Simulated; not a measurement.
# AlN (F-43m) under uniaxial strain along [001], part 2 of 2

Aim: how do the optical modes of AlN (F-43m) shift and split under this strain?

DFT LDA, scalar-relativistic, plane waves, PAW; PAW set soft_1.

So far, mean high-frequency dielectric constant: step 4 (zone-centre response at rest) 4.54; step 6 (strain 4 %) 4.58.

## 7. A member of the series: uniaxial strain of -4 % along [001] (continued)

Relaxation path:

| step | energy less that of the first step (eV) | largest force component (eV/Å) | pressure (GPa) | volume (Å³) |
| --- | --- | --- | --- | --- |
| 1 | 0.0000 | 0.0000 | 3.80 | 20.09 |
| 2 | -0.0005 | 0.0000 | 2.95 | 20.16 |
| 3 | -0.0005 | 0.0000 | 2.05 | 20.24 |
| 4 | -0.0005 | 0.0000 | 2.04 | 20.24 |
| 5* | -0.0009 | 0.0000 | 2.08 | 20.24 |
| 6 | -0.0009 | 0.0000 | 2.04 | 20.25 |
| 7* | -0.0009 | 0.0000 | 2.04 | 20.25 |

Relaxation steps marked * repeat the geometry before them on a plane-wave basis chosen anew for their cell, so energy and pressure can jump there.

The run keeps the 8 symmetry operations that it works with, so distortions that break them were not tested.

| conventional cell, symmetrised | before | after | change |
| --- | --- | --- | --- |
| a (Å) | 3.105 | 3.117 | +0.4 % |
| b (Å) | 3.105 | 3.117 | +0.4 % |
| c (Å) | 4.168 | 4.168 | +0.0 % |
| volume (Å³/atom) | 10.04 | 10.12 | +0.8 % |

The relaxed structure:

```cif
data_structure
_symmetry_space_group_name_H-M 'P 1'
_symmetry_Int_Tables_number 1
_cell_length_a 3.0333
_cell_length_b 3.0333
_cell_length_c 3.1168
_cell_angle_alpha 59.086
_cell_angle_beta 59.086
_cell_angle_gamma 61.829
_cell_volume 20.25
loop_
_atom_site_label
_atom_site_type_symbol
_atom_site_fract_x
_atom_site_fract_y
_atom_site_fract_z
_atom_site_occupancy
N1 N 0.25000 0.25000 0.25000 1
Al2 Al 0.00000 0.00000 0.00000 1
```

This step gave:

- pressure: 2.039 GPa
- gap on the k-mesh: 2.960 eV
- volume per atom: 10.12 Å³

The forces vanish by symmetry.

The cell grew by 0.8 % in volume.

## 8. Modes of this member: uniaxial strain of -4 % along [001]

The zone-centre modes follow for uniaxial strain of -4 % along [001], with the response to a field.

input.yaml

```yaml
crystal:
  lattice:
    - [0.0, 2.2038807595, 2.0842027819]
    - [2.2038807595, 0.0, 2.0842027819]
    - [2.2038807595, 2.2038807595, 0.0]
  atoms:
    - { symbol: "N", position: [0.25, 0.25, 0.25] }
    - { symbol: Al, position: [0.0, 0.0, 0.0] }
kpoints:
  mp_grid: { grid: [12, 12, 12] }
hamiltonian:
  xc: lda
  pseudopotentials: { kind: paw, paw: { folder: soft_1 }, xc_functional: pbe }
scf:
  occupations: { method: fixed }
output:
  eigenvalues: true
phonons:
  method: dfpt
  dielectric: true
  rigid_motions: translations
```

The run is started by

```console
dft run input.yaml --threads 4 --pin off --max-ram 10240MiB --backend cpu --events-out ev --progress --plain --runs-dir out
```

Run time: 18 s. Hardware: 4 threads of Arm Neoverse V2, shared host; peak memory 0.7 GiB.

Numbers from this step:

| Property | Result |
| --- | --- |
| sum-rule residual before enforcement | 8.02e-5 eV/Å² |
| miss of the charge sum rule | 8.36e-6 e |
| highest optical mode at the zone centre (no LO-TO term) | 681.8 cm⁻¹ |
| lowest optical zone-centre mode | 652.4 cm⁻¹ |
| mean high-frequency dielectric constant | 4.537 |
| largest Born charge (third of the trace) | -2.550 e |
| mean static dielectric constant | 8.336 |
| top of the zone-centre spectrum with the field | 920.4 cm⁻¹ |

Without the LO-TO term. Patterns of degenerate modes are one choice out of their space. Modes at Γ, with each element's share of the kinetic energy:

| mode | frequency (cm⁻¹) | symmetry | N % | Al % |
| --- | --- | --- | --- | --- |
| 1 | 0.0 | acoustic | 34 | 66 |
| 2 | 0.0 | acoustic | 34 | 66 |
| 3 | 0.0 | acoustic | 34 | 66 |
| 4 | 652.4 | B2 | 66 | 34 |
| 5 | 681.8 | E | 66 | 34 |
| 6 | 681.8 | E | 66 | 34 |

Transverse modes. Lines of the infrared spectrum (strongest = 100):

| position (cm⁻¹) | label | relative intensity |
| --- | --- | --- |
| 652 | B2 | 49 |
| 682 | E | 100 |

Without the LO-TO term the lowest optical mode is real, 652 cm⁻¹, and the highest lies at 681.8 cm⁻¹.

## 9. The series together

The members are set side by side, also those not shown above.

Stress is positive in compression; energies are extrapolated to zero smearing, and E0 is that at rest; the axis is the direction of the strain; the edges not held and the atoms are relaxed in each cell. State of the crystal along the series:

| strain (%) | stress along the axis (GPa) | free strain along [100] (%) | free strain along [010] (%) | E - E0 (meV/atom) | gap on mesh (eV) | ε∞ along the axis | ε∞ across the axis, mean | ε0 along the axis | ε0 across the axis, mean | largest Born charge in size, a third of the trace (e) | top mode with the field, highest of q along x, y and z (cm⁻¹) |
| --- | --- | --- | --- | --- | --- | --- | --- | --- | --- | --- | --- |
| -4 | 6.115 | 1.512 | 1.512 | 8.464 | 2.96 | 4.577 | 4.516 | 8.546 | 8.23 | 2.55 | 920.4 |
| -3 | 4.804 | 1.119 | 1.119 | 4.895 | 3.026 | 4.562 | 4.52 | 8.473 | 8.25 | 2.547 | 916.3 |
| -2 | 3.348 | 0.7351 | 0.7351 | 2.221 | 3.096 | 4.55 | 4.525 | 8.418 | 8.278 | 2.545 | 911.9 |
| -1 | 1.747 | 0.3618 | 0.3618 | 0.5729 | 3.171 | 4.543 | 4.532 | 8.379 | 8.313 | 2.545 | 907.2 |
| 0 | 8.81e-4 | 0 | 0 | 0 | 3.25 | 4.539 | 4.539 | 8.357 | 8.357 | 2.544 | 902.3 |
| 1 | -1.891 | -0.3492 | -0.3492 | 0.5848 | 3.208 | 4.54 | 4.548 | 8.351 | 8.407 | 2.545 | 903.7 |
| 2 | -3.923 | -0.6863 | -0.6863 | 2.417 | 3.162 | 4.544 | 4.557 | 8.361 | 8.466 | 2.547 | 904.6 |
| 3 | -6.094 | -1.011 | -1.011 | 5.553 | 3.117 | 4.554 | 4.568 | 8.388 | 8.532 | 2.549 | 904.9 |
| 4 | -8.393 | -1.321 | -1.321 | 10.06 | 3.072 | 4.567 | 4.58 | 8.431 | 8.605 | 2.552 | 904.6 |

Without the LO-TO term; optical modes are counted from below at rest and tracked from member to member by their patterns, and modes that stay within 0.3 cm⁻¹ of each other stand once; labels, where given, are those at rest; the edges not held and the atoms are relaxed in each cell. Optical modes along the series:

| strain (%) | optical mode 1 T2, doublet (cm⁻¹) | optical mode 2 T2, singlet (cm⁻¹) |
| --- | --- | --- |
| -4 | 681.8 | 652.4 |
| -3 | 678.2 | 656.6 |
| -2 | 674.2 | 660.1 |
| -1 | 669.8 | 662.9 |
| 0 | 665 | 665 |
| 1 | 659.8 | 666.3 |
| 2 | 654.2 | 666.9 |
| 3 | 648.3 | 666.8 |
| 4 | 642.1 | 665.8 |

Value and slope at zero strain of a cubic (a lower polynomial where under five rows exist) through the rows within 2 % of rest. Slopes at rest:

| mode | frequency (cm⁻¹) | shift per percent of strain (cm⁻¹) | shift per GPa of compressive stress (cm⁻¹) |
| --- | --- | --- | --- |
| optical mode 1 T2, doublet | 665 | -5 | 2.75 |
| optical mode 2 T2, singlet | 665 | 1.72 | -0.94 |

## 10. Outcome

| Item | Value |
| --- | --- |
| members | 9 |
| highest optical mode at the zone centre (no LO-TO term), at rest | 665.0 cm⁻¹ |
| Young’s modulus along [001] | 182 GPa |
| optical mode 1 T2, doublet, shift per percent | -5.00 cm⁻¹ |
| optical mode 2 T2, singlet, shift per percent | 1.72 cm⁻¹ |

What this shows: The stress changes by 1.82 GPa for each percent, a Young’s modulus of 182 GPa along [001]. For each percent the free edge responds with -0.36 %. The strain lowers the symmetry: the level at 665.0 cm⁻¹ splits, into 681.8 and 652.4 cm⁻¹ at -4 %. Within 2 % of rest optical mode 2 T2, singlet bends away from a straight line, so a single slope holds only near rest. The fastest shift in the table of slopes is -5.0 cm⁻¹ for each percent (optical mode 1 T2, doublet), or 2.8 cm⁻¹ for each GPa of compressive stress. For small strain, the measured shift of a line that Raman or infrared light can see, divided by its slope, estimates the stress, if the state of stress is of this kind. For infrared-active modes these slopes hold for the transverse lines; longitudinal ones carry the field and shift otherwise. These are harmonic frequencies at zero temperature: anharmonic shifts, linewidths and thermal expansion are left out. The PAW files were made for PBE; the program adapts parts of them to the functional of the run, but their partial waves stay those of PBE, an approximation that was not tested in this session. Only the zone centre was solved, so an instability at another wavevector cannot show here.

[Logs are printed without paths, hosts, clocks, repeated set-up lines and the standing remarks that a program may print on its own settings, such as how far it seeks lower states.]

[Hosts, paths, dates, database ids (printed as entryN), source tags and the programs' standing remarks are cut or masked in the printed files.]
